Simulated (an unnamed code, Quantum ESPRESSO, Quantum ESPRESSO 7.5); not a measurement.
# Hf(0001), 6 layers: vacuum level and surface dipole

Wanted: work functions and the surface dipole of Hf(0001), 6 layers at several levels, with their cost.

Calculated with Quantum ESPRESSO 7.5; plane-wave DFT, PBE, GBRV ultrasoft pseudopotentials (geometry and cross-check by the unnamed code with PAW datasets; geometry under PBE).

Experimental background.

“Anisotropic work function of elemental crystals” (2019, arxiv:1902.07811) quotes from earlier work for Hf (polycrystalline sample, no single face): work function, loosely compared (polycrystalline sample, no single face) 3.9 eV.

## (1) Set-up

The cell holds 6 atoms: 6 Hf. Its edges and angles: a = 3.200 Å, b = 3.200 Å, c = 28.656 Å, α = 90.0°, β = 90.0°, γ = 60.0°. It derives from Hf. Vacuum lies along c.

As a file:

```cif
data_structure
_symmetry_space_group_name_H-M 'P 1'
_symmetry_Int_Tables_number 1
_cell_length_a 3.2000
_cell_length_b 3.2000
_cell_length_c 28.6560
_cell_angle_alpha 90.000
_cell_angle_beta 90.000
_cell_angle_gamma 60.000
_cell_volume 254.12
loop_
_atom_site_label
_atom_site_type_symbol
_atom_site_fract_x
_atom_site_fract_y
_atom_site_fract_z
_atom_site_occupancy
Hf1 Hf 0.66667 0.66667 0.27917 1
Hf2 Hf 0.00000 0.00000 0.36750 1
Hf3 Hf 0.66667 0.66667 0.45583 1
Hf4 Hf 0.00000 0.00000 0.54417 1
Hf5 Hf 0.66667 0.66667 0.63250 1
Hf6 Hf 0.00000 0.00000 0.72083 1
```

## (2) Relaxation with the unnamed code

The geometry comes first, from a plane-wave PAW code, so that the later runs on this slab share one structure.

input.yaml reads:

```yaml
crystal:
  lattice:
    - [3.2, 0.0, 0.0]
    - [1.6, 2.7712812921, 0.0]
    - [0.0, 0.0, 28.656]
  atoms:
    - { symbol: Hf, position: [0.6666666667, 0.6666666667, 0.279173646] }
    - { symbol: Hf, position: [0.0, 0.0, 0.3675041876] }
    - { symbol: Hf, position: [0.6666666667, 0.6666666667, 0.4558347292] }
    - { symbol: Hf, position: [0.0, 0.0, 0.5441652708] }
    - { symbol: Hf, position: [0.6666666667, 0.6666666667, 0.6324958124] }
    - { symbol: Hf, position: [0.0, 0.0, 0.720826354] }
kpoints:
  mp_grid: { grid: [12, 12, 1] }
hamiltonian:
  xc: pbe
scf:
  occupations: { method: fermi_dirac, width: 0.1 }
  convergence: { dr2_threshold: 1.0e-08 }
efield:
  axis: 3
  dipole_correction: true
  ramp_position: 0.97
  ramp_width: 0.04
relax:
  f_tol: 0.01
  constraints: [{ sites: [2, 3] }]
output:
  write_potential: true
  write_density: true
  volumetric_format: npy
```

Run with:

```sh
dft run input.yaml --threads 4 --pin off --max-ram 8192MiB --backend cpu --events-out ev --progress --plain --runs-dir out
```

Numbers of over 12 decimals in the logs are rounded to 6 here.

What it wrote:

```text
Engine: dft, aarch64-unknown-linux-gnu
Pseudopotentials: kind: paw
Pseudopotential: Hf, paw, valence charge 26, recommended cutoff 420 eV (normal), Hf.paw
Functional definition: PBE
  parameter kappa = 0.804
  parameter beta = 0.066725
  exchange = pbe_x(kappa = kappa, mu = beta*pi^2/3)
  correlation = pbe_c(beta = beta)
Crystal: 6 atoms, lattice volume = 254.124 Å³
Basis set: ecut = 420 eV, 5051 PW (Γ), exchange–correlation on 48×48×384 points (8 copies of the dense FFT grid, shifted against one another)
Bands: 94, of which v1, the nominal top of the filled ones, is band 78 counted from 1 (77 counted from 0)
Symmetry: 6 space group operations
k-points: 19 of 144 (time reversal used)
Non-local potential: Hf, projectors of the file, l = 0: 3, l = 1: 2, l = 2: 2, l = 3: 3
PAW form: soft (Blöchl's): semilocal exchange-correlation on the pseudo side does not see the compensation charge
PAW one-centre angular grid: Hf, 590 points (default); XC on 64 Gauss nodes
Initial density: superposition of atomic densities (neutral atoms: chi_scale 0, normalization atom), corrected by the library's trained network
Initial wavefunctions: pseudopotential atomic-orbital guess
Functional: x = pbe(κ = 0.804, μ = 0.219515), c = pbe(β = 0.066725)
SCF iter   1: F=—  HF=-94326.458266 eV  |F-HF|=—  |Δ(HF+E_count)|=         —  Δρ=1.06e-2  dr2=1.48e1  ethr=1.77e-3  p=-0.002 e·Å  D=-1.10e-3 V/Å  ΔV_dip=0.03 eV  dr2_dipole=1.71e-2  V_vac-E_F(+/−)=4.59/4.56 eV  ⟨swp⟩=5.3  Hψ=5673  notcnv=0  defer=12
efield: sawtooth ramp at fractional position 0.9700 (set: `efield.ramp_position`, or a place that a band, a saddle search or an elastic batch's reference lends), width 0.0400; the density the first Hamiltonian is built on has a dipole p = -0.002 e·Å; the dipole correction subtracts the counter field D = -1.10e-3 V/Å, which shifts the + side's vacuum level by +0.03 eV against the − side's; the planar-averaged density in the ramp window peaks in size at 7.7e-5 e/Å³
preconditioner: auto → LDOS  [metal: Δε(μ)=0.020 eV  Ē_g=17.099 eV  σ=0.100 eV  W_gap=0.05  n_scr=76 (ndim 8)  ℏωp=28.0 eV  f_vac=0.435  D(μ)=8.53/eV (n_scr^D=76)  β→1.0]
SCF iter   2: F=—  HF=-94326.264672 eV  |F-HF|=—  |Δ(HF+E_count)|=   1.94e-1  Δρ=2.53e-3  dr2=8.11e-2  ethr=1.77e-3  p=0.000 e·Å  D=2.86e-4 V/Å  ΔV_dip=-0.01 eV  dr2_dipole=1.82e-3  V_vac-E_F(+/−)=4.32/4.33 eV  ⟨swp⟩=2.2  Hψ=2261  notcnv=0  defer=22
SCF iter   3: F=—  HF=-94326.261235 eV  |F-HF|=—  |Δ(HF+E_count)|=   3.44e-3  Δρ=1.76e-3  dr2=3.40e-2  ethr=5.20e-5  p=-0.000 e·Å  D=-1.75e-5 V/Å  ΔV_dip=0.00 eV  dr2_dipole=2.65e-6  V_vac-E_F(+/−)=4.37/4.37 eV  ⟨swp⟩=2.1  Hψ=3415  notcnv=0  defer=22
SCF iter   4: F=—  HF=-94326.258252 eV  |F-HF|=—  |Δ(HF+E_count)|=   2.98e-3  Δρ=3.32e-4  dr2=1.60e-3  ethr=2.18e-5  p=0.000 e·Å  D=9.11e-7 V/Å  ΔV_dip=-0.00 eV  dr2_dipole=1.31e-7  V_vac-E_F(+/−)=4.36/4.36 eV  ⟨swp⟩=2.0  Hψ=3381  notcnv=0  defer=22
SCF iter   5: F=—  HF=-94326.258313 eV  |F-HF|=—  |Δ(HF+E_count)|=   6.11e-5  Δρ=1.44e-4  dr2=7.50e-5  ethr=1.02e-6  p=0.000 e·Å  D=5.04e-6 V/Å  ΔV_dip=-0.00 eV  dr2_dipole=7.11e-8  V_vac-E_F(+/−)=4.36/4.36 eV  ⟨swp⟩=2.4  Hψ=2603  notcnv=0  defer=22
SCF iter   6: F=—  HF=-94326.258349 eV  |F-HF|=—  |Δ(HF+E_count)|=   3.63e-5  Δρ=5.30e-5  dr2=1.35e-5  ethr=4.81e-8  p=0.000 e·Å  D=2.49e-6 V/Å  ΔV_dip=-0.00 eV  dr2_dipole=7.71e-9  V_vac-E_F(+/−)=4.36/4.36 eV  ⟨swp⟩=2.1  Hψ=3086  notcnv=0  defer=22
SCF iter   7: F=—  HF=-94326.258338 eV  |F-HF|=—  |Δ(HF+E_count)|=   1.13e-5  Δρ=2.23e-5  dr2=1.34e-6  ethr=8.67e-9  p=0.000 e·Å  D=1.02e-6 V/Å  ΔV_dip=-0.00 eV  dr2_dipole=6.63e-9  V_vac-E_F(+/−)=4.36/4.36 eV  ⟨swp⟩=2.1  Hψ=3219  notcnv=0  defer=22
SCF iter   8: F=—  HF=-94326.258340 eV  |F-HF|=—  |Δ(HF+E_count)|=   1.92e-6  Δρ=8.84e-6  dr2=2.40e-7  ethr=8.56e-10  p=0.000 e·Å  D=8.51e-7 V/Å  ΔV_dip=-0.00 eV  dr2_dipole=2.56e-9  V_vac-E_F(+/−)=4.36/4.36 eV  ⟨swp⟩=2.2  Hψ=3232  notcnv=0  defer=22
SCF iter   9: F=—  HF=-94326.258341 eV  |F-HF|=—  |Δ(HF+E_count)|=   6.04e-7  Δρ=2.80e-6  dr2=1.97e-8  ethr=1.54e-10  p=0.000 e·Å  D=1.13e-6 V/Å  ΔV_dip=-0.00 eV  dr2_dipole=6.19e-11  V_vac-E_F(+/−)=4.36/4.36 eV  ⟨swp⟩=2.6  Hψ=3263  notcnv=0  defer=22
SCF iter  10: F=-94326.258341 eV  HF=-94326.258341 eV  |F-HF|=5.09e-9  |Δ(HF+E_count)|=   9.79e-8  Δρ=1.10e-6  dr2=4.61e-9  ethr=6.41e-12  p=0.000 e·Å  D=1.34e-6 V/Å  ΔV_dip=-0.00 eV  dr2_dipole=7.35e-14  V_vac-E_F(+/−)=4.36/4.36 eV  ⟨swp⟩=9.9  Hψ=14128  notcnv=0
SCF 1 converged in 10 iterations: F = -94326.258341 eV  dr2 = 4.61e-9
  greatest PAW one-centre occupation: 0.999 electrons in one spin orbital (limit 2), on the Hf atom at site 0 (counted from 0), in its partial waves of l = 0
relax step   1: F+E_penalty+E_count = -94326.25834087 eV  Δ(F+E_penalty+E_count) = +0.000e0 eV  max|allowed force component| = 6.888e-1 eV/Å  Δτ_max = 0.0000 Å  (10 SCF iters, accepted)
Initial density: handed on by an earlier stage of this run
Initial wavefunctions: those handed on with the density
iter 1 solved again at ethr=1.50e-3 eV; its pass at ethr=3.10e-3 eV (dr2=2.35e0 eV) is discarded
SCF iter   1: F=—  HF=-94326.467039 eV  |F-HF|=—  |Δ(HF+E_count)|=         —  Δρ=1.03e-2  dr2=2.40e0  ethr=1.50e-3  p=0.000 e·Å  D=1.33e-6 V/Å  ΔV_dip=-0.00 eV  dr2_dipole=8.09e-11  V_vac-E_F(+/−)=4.42/4.42 eV  ⟨swp⟩=1.0  Hψ=5911  notcnv=0  defer=18
efield: sawtooth ramp at fractional position 0.9700 (set: `efield.ramp_position`, or a place that a band, a saddle search or an elastic batch's reference lends), width 0.0400; the density the first Hamiltonian is built on has a dipole p = 0.000 e·Å; the dipole correction subtracts the counter field D = 1.33e-6 V/Å, which shifts the + side's vacuum level by -0.00 eV against the − side's; the planar-averaged density in the ramp window peaks in size at 1.7e-6 e/Å³
preconditioner: auto → LDOS  [metal: Δε(μ)=0.111 eV  Ē_g=17.106 eV  σ=0.100 eV  W_gap=0.26  n_scr=76 (ndim 8)  ℏωp=28.0 eV  f_vac=0.448  D(μ)=6.04/eV (n_scr^D=18)  β→1.0]
SCF iter   2: F=—  HF=-94326.299741 eV  |F-HF|=—  |Δ(HF+E_count)|=   1.67e-1  Δρ=6.80e-3  dr2=4.57e-1  ethr=1.50e-3  p=0.000 e·Å  D=7.67e-6 V/Å  ΔV_dip=-0.00 eV  dr2_dipole=4.92e-6  V_vac-E_F(+/−)=4.11/4.11 eV  ⟨swp⟩=3.2  Hψ=2428  notcnv=0  defer=18
SCF iter   3: F=—  HF=-94326.254954 eV  |F-HF|=—  |Δ(HF+E_count)|=   4.48e-2  Δρ=3.01e-3  dr2=5.37e-2  ethr=2.93e-4  p=0.000 e·Å  D=1.09e-6 V/Å  ΔV_dip=-0.00 eV  dr2_dipole=3.44e-7  V_vac-E_F(+/−)=4.25/4.25 eV  ⟨swp⟩=2.8  Hψ=3770  notcnv=0  defer=32
[...]
SCF iter   8: F=—  HF=-94326.358979 eV  |F-HF|=—  |Δ(HF+E_count)|=   1.29e-6  Δρ=7.58e-6  dr2=4.73e-7  ethr=1.20e-9  p=0.000 e·Å  D=1.32e-6 V/Å  ΔV_dip=-0.00 eV  dr2_dipole=1.95e-12  V_vac-E_F(+/−)=4.34/4.34 eV  ⟨swp⟩=2.2  Hψ=2892  notcnv=0  defer=31
SCF iter   9: F=—  HF=-94326.358979 eV  |F-HF|=—  |Δ(HF+E_count)|=   1.32e-7  Δρ=2.73e-6  dr2=5.88e-8  ethr=3.03e-10  p=0.000 e·Å  D=1.31e-6 V/Å  ΔV_dip=-0.00 eV  dr2_dipole=5.78e-11  V_vac-E_F(+/−)=4.34/4.34 eV  ⟨swp⟩=3.1  Hψ=3660  notcnv=0  defer=31
SCF iter  10: F=—  HF=-94326.358979 eV  |F-HF|=—  |Δ(HF+E_count)|=   1.43e-8  Δρ=1.54e-6  dr2=1.73e-8  ethr=6.41e-12  p=0.000 e·Å  D=1.33e-6 V/Å  ΔV_dip=-0.00 eV  dr2_dipole=1.26e-13  V_vac-E_F(+/−)=4.34/4.34 eV  ⟨swp⟩=11.5  Hψ=15377  notcnv=0
SCF iter  11: F=-94326.358979 eV  HF=-94326.358979 eV  |F-HF|=2.33e-10  |Δ(HF+E_count)|=   2.60e-9  Δρ=6.30e-7  dr2=3.70e-9  ethr=6.41e-12  p=0.000 e·Å  D=1.35e-6 V/Å  ΔV_dip=-0.00 eV  dr2_dipole=1.46e-12  V_vac-E_F(+/−)=4.34/4.34 eV  ⟨swp⟩=10.3  Hψ=13356  notcnv=0
SCF 3 converged in 11 iterations: F = -94326.358979 eV  dr2 = 3.70e-9
  greatest PAW one-centre occupation: 0.999 electrons in one spin orbital (limit 2), on the Hf atom at site 5 (counted from 0), in its partial waves of l = 0
relax step   3: F+E_penalty+E_count = -94326.35897944 eV  Δ(F+E_penalty+E_count) = -1.006e-1 eV  max|allowed force component| = 1.190e-1 eV/Å  Δτ_max = 0.0672 Å  (11 SCF iters, accepted)
SCF iter   1: F=—  HF=-94326.362640 eV  |F-HF|=—  |Δ(HF+E_count)|=         —  Δρ=8.06e-4  dr2=2.26e-2  ethr=6.81e-5  p=0.000 e·Å  D=1.35e-6 V/Å  ΔV_dip=-0.00 eV  dr2_dipole=4.55e-11  V_vac-E_F(+/−)=4.35/4.35 eV  ⟨swp⟩=2.0  Hψ=2673  notcnv=0  defer=30
efield: sawtooth ramp at fractional position 0.9700 (set: `efield.ramp_position`, or a place that a band, a saddle search or an elastic batch's reference lends), width 0.0400; the density the first Hamiltonian is built on has a dipole p = 0.000 e·Å; the dipole correction subtracts the counter field D = 1.35e-6 V/Å, which shifts the + side's vacuum level by -0.00 eV against the − side's; the planar-averaged density in the ramp window peaks in size at 1.4e-6 e/Å³
preconditioner: auto → LDOS  [metal: Δε(μ)=0.006 eV  Ē_g=17.055 eV  σ=0.100 eV  W_gap=0.02  n_scr=76 (ndim 8)  ℏωp=28.0 eV  f_vac=0.443  D(μ)=7.04/eV (n_scr^D=20)  β→1.0]
SCF iter   2: F=—  HF=-94326.361467 eV  |F-HF|=—  |Δ(HF+E_count)|=   1.17e-3  Δρ=5.20e-4  dr2=2.17e-3  ethr=1.45e-5  p=0.000 e·Å  D=1.79e-6 V/Å  ΔV_dip=-0.00 eV  dr2_dipole=4.09e-8  V_vac-E_F(+/−)=4.33/4.33 eV  ⟨swp⟩=2.0  Hψ=2268  notcnv=0  defer=30
SCF iter   3: F=—  HF=-94326.361323 eV  |F-HF|=—  |Δ(HF+E_count)|=   1.44e-4  Δρ=2.63e-4  dr2=4.13e-4  ethr=1.39e-6  p=0.000 e·Å  D=1.08e-6 V/Å  ΔV_dip=-0.00 eV  dr2_dipole=3.21e-9  V_vac-E_F(+/−)=4.34/4.34 eV  ⟨swp⟩=2.0  Hψ=3149  notcnv=0  defer=30
SCF iter   4: F=—  HF=-94326.361236 eV  |F-HF|=—  |Δ(HF+E_count)|=   8.67e-5  Δρ=5.58e-5  dr2=1.62e-5  ethr=2.65e-7  p=0.000 e·Å  D=1.17e-6 V/Å  ΔV_dip=-0.00 eV  dr2_dipole=1.37e-9  V_vac-E_F(+/−)=4.33/4.33 eV  ⟨swp⟩=2.0  Hψ=3103  notcnv=0  defer=30
SCF iter   5: F=—  HF=-94326.361261 eV  |F-HF|=—  |Δ(HF+E_count)|=   2.53e-5  Δρ=2.44e-5  dr2=2.62e-6  ethr=1.04e-8  p=0.000 e·Å  D=1.26e-6 V/Å  ΔV_dip=-0.00 eV  dr2_dipole=3.16e-10  V_vac-E_F(+/−)=4.33/4.33 eV  ⟨swp⟩=2.0  Hψ=3189  notcnv=0  defer=30
SCF iter   6: F=—  HF=-94326.361246 eV  |F-HF|=—  |Δ(HF+E_count)|=   1.58e-5  Δρ=7.41e-6  dr2=3.60e-7  ethr=1.68e-9  p=0.000 e·Å  D=1.27e-6 V/Å  ΔV_dip=-0.00 eV  dr2_dipole=7.93e-11  V_vac-E_F(+/−)=4.33/4.33 eV  ⟨swp⟩=2.1  Hψ=3251  notcnv=0  defer=30
SCF iter   7: F=—  HF=-94326.361246 eV  |F-HF|=—  |Δ(HF+E_count)|=   1.99e-7  Δρ=2.39e-6  dr2=2.21e-8  ethr=2.31e-10  p=0.000 e·Å  D=1.30e-6 V/Å  ΔV_dip=-0.00 eV  dr2_dipole=7.44e-14  V_vac-E_F(+/−)=4.33/4.33 eV  ⟨swp⟩=2.1  Hψ=2786  notcnv=0  defer=30
SCF iter   8: F=-94326.361246 eV  HF=-94326.361246 eV  |F-HF|=6.11e-10  |Δ(HF+E_count)|=   2.42e-8  Δρ=8.89e-7  dr2=3.71e-9  ethr=6.41e-12  p=0.000 e·Å  D=1.32e-6 V/Å  ΔV_dip=-0.00 eV  dr2_dipole=3.31e-13  V_vac-E_F(+/−)=4.33/4.33 eV  ⟨swp⟩=10.5  Hψ=14619  notcnv=0
SCF 4 converged in 8 iterations: F = -94326.361246 eV  dr2 = 3.71e-9
relax step   4: F+E_penalty+E_count = -94326.36124573 eV  Δ(F+E_penalty+E_count) = -2.266e-3 eV  max|allowed force component| = 4.613e-3 eV/Å  Δτ_max = 0.0116 Å  (8 SCF iters, accepted)
NSCF: frozen V_eff on 19 k-points
the band table was solved once a step of the walk had ended and its energy, with any forces and stress, was formed, with the checks that follow a solve (7615 applications of the Hamiltonian). They found nothing against the state; the energy, forces and stress were not computed again (output.eigenvalues in the input reference)
WARN: The output density's exchange-correlation potential varies sharply where the density is thin. Do not read a vacuum level from v_tot or v_xc, or from such a field of the output density. On a cell that repeats whose density bears no net charge and no dipole along the vacuum's axis use v_es (v_loc + v_h of the components); under efield.dipole_correction with no amplitude use v_es + v_field, which holds any externa [...]
SCF converged after 8 iterations
Free energy (F): -94326.361246 eV
Harris-Foulkes:  -94326.361246 eV  (|F-HF|=6.11e-10)
Internal energy: -94326.126474 eV  (E = F + TS)
E sigma→0 (E₀):  -94326.243860 eV
Entropy (-TS):   -0.234772 eV (-39.129 meV/atom)
Fermi energy:    8.559579 eV
Dipole field:    D = 0.000001 V/Å  (p = 0.000001 e·Å, saw-weighted, corrected)
Work function:   Φ+ = 4.3325 eV   Φ− = 4.3326 eV
Levels:          The Fermi level and band energies are counted from a zero that moves with the ramp; work functions are not
--- Per-component energies (eV) ---
  E_band       = -1552.652544
  E_kinetic    = 2543.156959
  E_local      = -300505.593252  (includes V_loc(G=0)·N_el)
  E_nonlocal   = -7466.242813
  E_hartree    = 148469.403822
  E_xc         = -1798.764110
  E_vxc        = -1594.466887  (∫ρ·V_xc dr)
  E_paw        = -41566.547269  (= ΣΔE_a)
  E_vpaw       = 8531.662924  (= ΣTr[D̂ρ^β])
  E_aug_tail   = -0.000008  (compensation charges beyond the density's cutoff)
  E_efield     = 0.000000  (sawtooth field / dipole correction)
  E_vefield    = -0.000028  (∫n·V_field dr)
  E_ewald      = 105998.460196
  E_smearing   = -0.234772  (= −TS)
  E_closure    = 0.000000  (closes the sum)
  Σ components = -94326.361246   (vs F -94326.361246, Δ=0.00e0)
--- Forces (eV/Å), atoms counted from 1 ---
  atom   1  Hf    -0.00000000     0.00000000    -0.00116439
  atom   2  Hf    -0.00000000    -0.00000000     0.00461263
  atom   3  Hf    -0.00000000     0.00000000     0.12553386
  atom   4  Hf    -0.00000000    -0.00000000    -0.12553452
  atom   5  Hf    -0.00000000     0.00000000    -0.00461214
  atom   6  Hf    -0.00000000    -0.00000000     0.00116465
  max |Σ_I F_I| component: 9.67e-8 eV/Å
--- Band table (eV; the first three rows and the last of 19) ---
  k-point 0: bands = [... 74 lower, 8.8491, 8.9664, 9.3028, 9.5976, 9.5976, 9.6016, 9.6016, 9.7077, ... 12 higher]
  k-point 1: bands = [... 74 lower, 8.6855, 8.8372, 9.0736, 9.3537, 9.3710, 9.5259, 9.7136, 9.7382, ... 12 higher]
  k-point 2: bands = [... 74 lower, 8.2763, 8.3898, 8.7250, 8.8009, 8.8549, 9.2237, 9.5315, 9.7064, ... 12 higher]
  k-point 18: bands = [... 74 lower, 7.2298, 7.4288, 7.4288, 8.4651, 8.4651, 8.7047, 8.7047, 8.7424, ... 12 higher]
--- Relaxed structure (4 steps of the walk, 3 accepted, 0 SCFs on fresh bases) ---
  F+E_penalty+E_count = -94326.36124573 eV   max|allowed force component| = 4.613e-3 eV/Å
  atoms:
    - { symbol: Hf, position: [0.666667, 0.666667, 0.281643] }
    - { symbol: Hf, position: [0, 0, 0.364754] }
    - { symbol: Hf, position: [0.666667, 0.666667, 0.4558347292] }
    - { symbol: Hf, position: [0.0, 0.0, 0.544165] }
    - { symbol: Hf, position: [0.666667, 0.666667, 0.635246] }
    - { symbol: Hf, position: [0, 0, 0.718357] }
```

Wall time 69 s (4 threads of Arm Neoverse V1, shared host); peak memory 0.95 GiB.

Step by step:

```
step  energy less that of the first step (eV)  largest force component (eV/Å)
   1                                   0.0000                          0.6888
   2                                   0.0131                          0.9355
   3                                  -0.1006                          0.1190
   4                                  -0.1029                          0.0046
```

Relaxation step 2 was tried and not accepted.

The atoms that moved most (Å):

```
atom     dx     dy      dz  length
 Hf2  0.000  0.000  -0.079   0.079
 Hf5  0.000  0.000   0.079   0.079
 Hf6  0.000  0.000  -0.071   0.071
 Hf1  0.000  0.000   0.071   0.071
```

The relaxed structure:

```xyz
6
Lattice="3.2000 0.0000 0.0000 1.6000 2.7713 0.0000 0.0000 0.0000 28.6560" Properties=species:S:1:pos:R:3
Hf    3.2000    1.8475    8.0708
Hf    0.0000    0.0000   10.4524
Hf    3.2000    1.8475   13.0624
Hf    0.0000    0.0000   15.5936
Hf    3.2000    1.8475   18.2036
Hf    0.0000    0.0000   20.5852
```

The relaxation lowers the energy by 17 meV an atom. Held were the atoms numbered 3 and 4; the forces quoted are those on the free ones.

Numbers from this step:

| Property | Result |
| --- | --- |
| free energy | -94326.3612 eV |
| energy at zero smearing | -94326.2439 eV |
| smearing term TS | 0.2348 eV |
| Fermi energy | 8.560 eV |
| symmetry operations | 6 |
| work function of the upper face | 4.333 eV |
| work function of the lower face | 4.333 eV |
| dipole along the normal | 8.85e-7 e·Å |

(Part 1 of 6 ends here.)

[Logs are printed without paths, hosts, clocks, repeated set-up lines and the standing remarks that a program may print on its own settings, such as how far it seeks lower states.]

[Hosts, paths, dates, database ids (printed as entryN), source tags and the programs' standing remarks are cut or masked in the printed files.]

[Maps of the electrostatic potential energy from the unnamed code leave out the sawtooth potential of an applied field or a dipole correction, so their vacuum need not be flat; planar profiles and work functions include it.]
